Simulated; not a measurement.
# The complex V_C-H in C (Fd-3m) at charge +1, part 2 of 2

Wanted: the geometry of V_C-H at charge +1 in C (Fd-3m), and the states that it brings. We take a cell of 128 host atoms with 1 C taken out and 1 H put in.

Plane-wave PAW DFT, PBEsol; relaxation and single points of a defect supercell at fixed charge in a uniform background.

So far. Step 2 (Relaxing the atoms, PBEsol): Neighbours of the added atoms: H128: C54 1.06, C78 1.98, C84 1.98 Å.

### Step 3. Levels and charges at this geometry

Level of this step: plane-wave PAW DFT, PBEsol; single point of a charged defect supercell on the structure relaxed with PBEsol; PAW set soft_1.

The relaxed structure is kept and the sampling changed to a 2×2×2 shifted mesh. This run also reports how far each state near the gap is spread.

The sampling is now a 2×2×2 shifted mesh.

qp1.point/input.yaml reads:

```yaml
crystal:
  checkpoint: "../qp1.relax.run"
  host: checkpoint
total_charge: 1
basis:
  ecutwfc: 420
  xc_grid: 2
hamiltonian:
  xc: pbesol
  pseudopotentials: { kind: paw, paw: { folder: soft_1 }, xc_functional: pbe }
kpoints:
  mp_grid: { grid: [2, 2, 2], shift: [0.5, 0.5, 0.5] }
scf:
  occupations: { method: fermi_dirac, width: 0.01 }
  max_iter: 80
output:
  forces: true
  eigenvalues: true
  charged_corrections:
    epsilon: 5.87
    static_epsilon: 5.87
    defect_position: [0.5, 0.5, 0.5]
  eigenstates: { localisation: true }
  populations: true
checkpoint:
  read: "../qp1.relax.run"
  write: "../qp1.point.run"
  compress: false
  write_wavefunctions: false
  write_every: 100000
```

Started as:

```console
> dft run input.yaml --threads 4 --pin off --max-ram 15073MiB --backend cpu --events-out ev --progress --plain --runs-dir out
```

Numbers of over 12 decimals in the logs are rounded to 6 here.

The log of the run:

```text
[...]
crystal.checkpoint: the structure is that of <dir>, a `relax` run, at its step 7: its result, under pbesol at a charge of 1 e; 128 atoms read, 0 with a starting moment; crystal.structure_sha256 for this input is
[...]
Crystal: 128 atoms, lattice volume = 718.100 Å³
Basis set: ecut = 420 eV, 14163 PW (Γ), exchange–correlation on 144×144×144 points (8 copies of the dense FFT grid, shifted against one another)
Bands: 382, of which v1, the nominal top of the filled ones, is band 254 counted from 1 (253 counted from 0)
Symmetry: 1 space group operations
[...]
k-points: 4 of 8 (time reversal used)
[...]
Stability of the state it starts from, as read at its close in the unpolarized treatment: not read negative (Ritz values of 1 − χ₀K, real part plus size of imaginary part, from 1.2 to 1.9, by its mixing steps under no symmetry)
[...]
iter 1 solved again at ethr=6.98e-6 eV; its pass at ethr=3.10e-3 eV (dr2=3.55e-2 eV) is discarded
[...]
SCF iter   6: F=-31351.131744 eV  HF=-31351.131744 eV  |F-HF|=2.55e-9  |Δ(HF+E_count)|=  9.24e-10  Δρ=6.89e-7  dr2=4.20e-9  ethr=1.41e-11  ⟨swp⟩=1.8  Hψ=4124  notcnv=0
SCF 1 converged in 6 iterations: F = -31351.131744 eV  dr2 = 4.20e-9
[...]
SCF converged after 6 iterations
Free energy (F): -31351.131744 eV
[...]
Internal energy: -31351.131744 eV  (E = F + TS)
E sigma→0 (E₀):  -31351.131744 eV
Fermi energy:    13.766625 eV
[...]
--- Forces (eV/Å), atoms counted from 1 ---
  atom   1  C      0.02064483     0.04153293     0.04234103
  atom   2  C     -0.01881246    -0.03591382    -0.03587734
  [... 51 atoms left out ...]
  atom  54  C      0.28613271    -0.07291473    -0.07370242
  [... 22 atoms left out ...]
  atom  77  C     -0.04203488    -0.02639324     0.05202885
  atom  78  C     -0.05176322    -0.10830695     0.14343654
  atom  79  C     -0.07083432     0.09388014    -0.05121985
  [... 3 atoms left out ...]
  atom  83  C     -0.04446929     0.05095143    -0.02487095
  atom  84  C     -0.04932783     0.14841743    -0.10964449
  atom  85  C     -0.05077463    -0.07565222    -0.07473190
  atom  86  C      0.00459387     0.02981200     0.01906567
  [... 5 atoms left out ...]
  atom  92  C      0.00294554     0.01734621     0.02823394
  [... 35 atoms left out ...]
  atom 128  H     -0.07886473     0.18462244     0.18698742
  max |Σ_I F_I| component: 3.38e-5 eV/Å
--- Charged-cell corrections in eV (Makov–Payne, q = +1.000 e, ε = 5.870) ---
[...]
E_corr1          = +0.395605  (monopole, q²α_M/2εL)
[...]
--- Band table (eV) ---
[...]
[... further k-points left out ...]
--- Löwdin populations: 128 sites ---
  site symbol       q [e]
     0      C      3.9822
     1      C      3.9807
  [... 51 atoms left out ...]
    53      C      4.1752
  [... 22 atoms left out ...]
    76      C      3.9772
    77      C      3.9666
    78      C      3.9767
  [... 3 atoms left out ...]
    82      C      3.9772
    83      C      3.9664
    84      C      3.9759
    85      C      3.9764
  [... 5 atoms left out ...]
    91      C      3.9764
  [... 35 atoms left out ...]
   127      H      0.8168
  spilling = 0.003350 (of n_electrons = 508.000000)
```

Wall time 97 s (4 threads of Arm Neoverse V2, shared host); peak memory 4.9 GiB; 5.9 min of CPU time.

Under PBEsol at a 2×2×2 shifted mesh the largest force component on this structure is 0.29 eV/Å, so it isn't at rest in these settings.

States next to the filling edge at the first k-point, on the run's own zero (eigenstates.tsv). The participation number counts the atoms that a state is spread over, of 128; bands count from 0.

```
spin  band  energy (eV)  occupation  participation  largest share on  share
both   248       12.005        2.00          112.3               C65   0.02
both   249       12.077        2.00          110.9                C4   0.02
both   250       12.502        2.00          101.9               C85   0.03
both   251       12.778        2.00           72.4               C78   0.05
both   252       12.961        2.00          102.3               C84   0.03
both   253       13.441        2.00           34.7               C85   0.10
both   254       14.331        0.00            8.3               C85   0.31
both   255       14.552        0.00            8.4               C78   0.23
both   256       17.968        0.00          115.9              C127   0.01
both   257       17.973        0.00          120.4              C126   0.01
both   258       17.985        0.00          122.2              C119   0.01
```

Under PBEsol at the first k-point of a 2×2×2 shifted mesh, the highest filled state is spread over 35 of 128 atoms, and the lowest empty one, 0.89 eV above it, is spread over 8 of 128 atoms.

Valence electrons by atom (Löwdin), nearest atoms first, with the excess over far atoms of the same element, which can also hold differences between inequivalent host sites (the log counts sites from 0):

```
atom  distance from the centre (Å)  electrons  excess
H128                          0.61      0.817       -
 C54                          1.67      4.175   0.194
 C85                          1.69      3.976  -0.005
 C78                          1.70      3.967  -0.014
 C84                          1.70      3.966  -0.014
 C86                          2.48      3.976  -0.004
 C79                          2.48      3.977  -0.004
 C92                          2.48      3.976  -0.004
```

From the caveats of place-levels on the PBEsol run of this state at a 2×2×2 shifted mesh, each cut to its opening words:

- charge +1: it parts from the run at its places by a charge that spreads by about 1.7 Å along one vector (1.4 Å or more is wide), by its potential at epsilon 5.87, taken [...]

### Step 4. Outcome

```yaml
charge: +1
total_moment: none, the run has no spin polarisation
energy_gained_in_the_first_finished_relaxation_of_this_state_as_set_up: 9.07 eV, from the start as set up
largest_displacement_from_the_places_given_at_the_start: 0.17 Å
atoms_nearest_to_the_centre: H 0.61, C 1.67, C 1.69, C 1.70, C 1.70, C 2.48, C 2.48, C 2.48, C 2.48, C 2.49, C 2.49, C 2.51, C 2.52, C 2.52 Å
highest_filled_state_at_the_first_k_point: spread over 35 of 128 atoms
lowest_empty_state_at_the_first_k_point: 0.89 eV above it, spread over 8 of 128 atoms
```

What this shows: At charge +1 the cell relaxes by 9.07 eV from its start (a figure that depends in part on that start) in its first finished relaxation; after the last one (PBEsol) atoms stand up to 0.17 Å from the places given at the start; at the first k-point the highest filled state is spread over 35 of 128 atoms and the lowest empty one lies 0.89 eV above it. place-levels (PBEsol) holds charge +1 at 0 μB (lowest) and 2 μB (0.57 eV over the lowest), and puts (+1/0) at 0.53 eV above the valence top, with a gap of 4.02 eV. The energy fell by 9.066 eV from the randomly displaced start; against the sites as typed, H128 ends farthest off, by 0.17 Å, once the mean shift is taken out. Against a neutral run at the same places, place-levels reads the difference in charge as wide (1.71 Å where it is widest against the cell, wide from 1.42 Å); the carrier so read can be that of either run. What this leaves open: PBEsol makes the gap too small and tends to spread out bound carriers; force components of up to 0.29 eV/Å remain in a run at the final settings.

[Logs are printed without paths, hosts, clocks, repeated set-up lines and the standing remarks that a program may print on its own settings, such as how far it seeks lower states.]

[Hosts, paths, dates, database ids (printed as entryN), source tags and the programs' standing remarks are cut or masked in the printed files.]

[A defect's name tells the site on which it was built; relaxed atoms can leave that site.]

[For some hosts the program warned that the k-mesh of the response run may be too coarse for force constants and the static dielectric constant; such warnings are not shown here.]
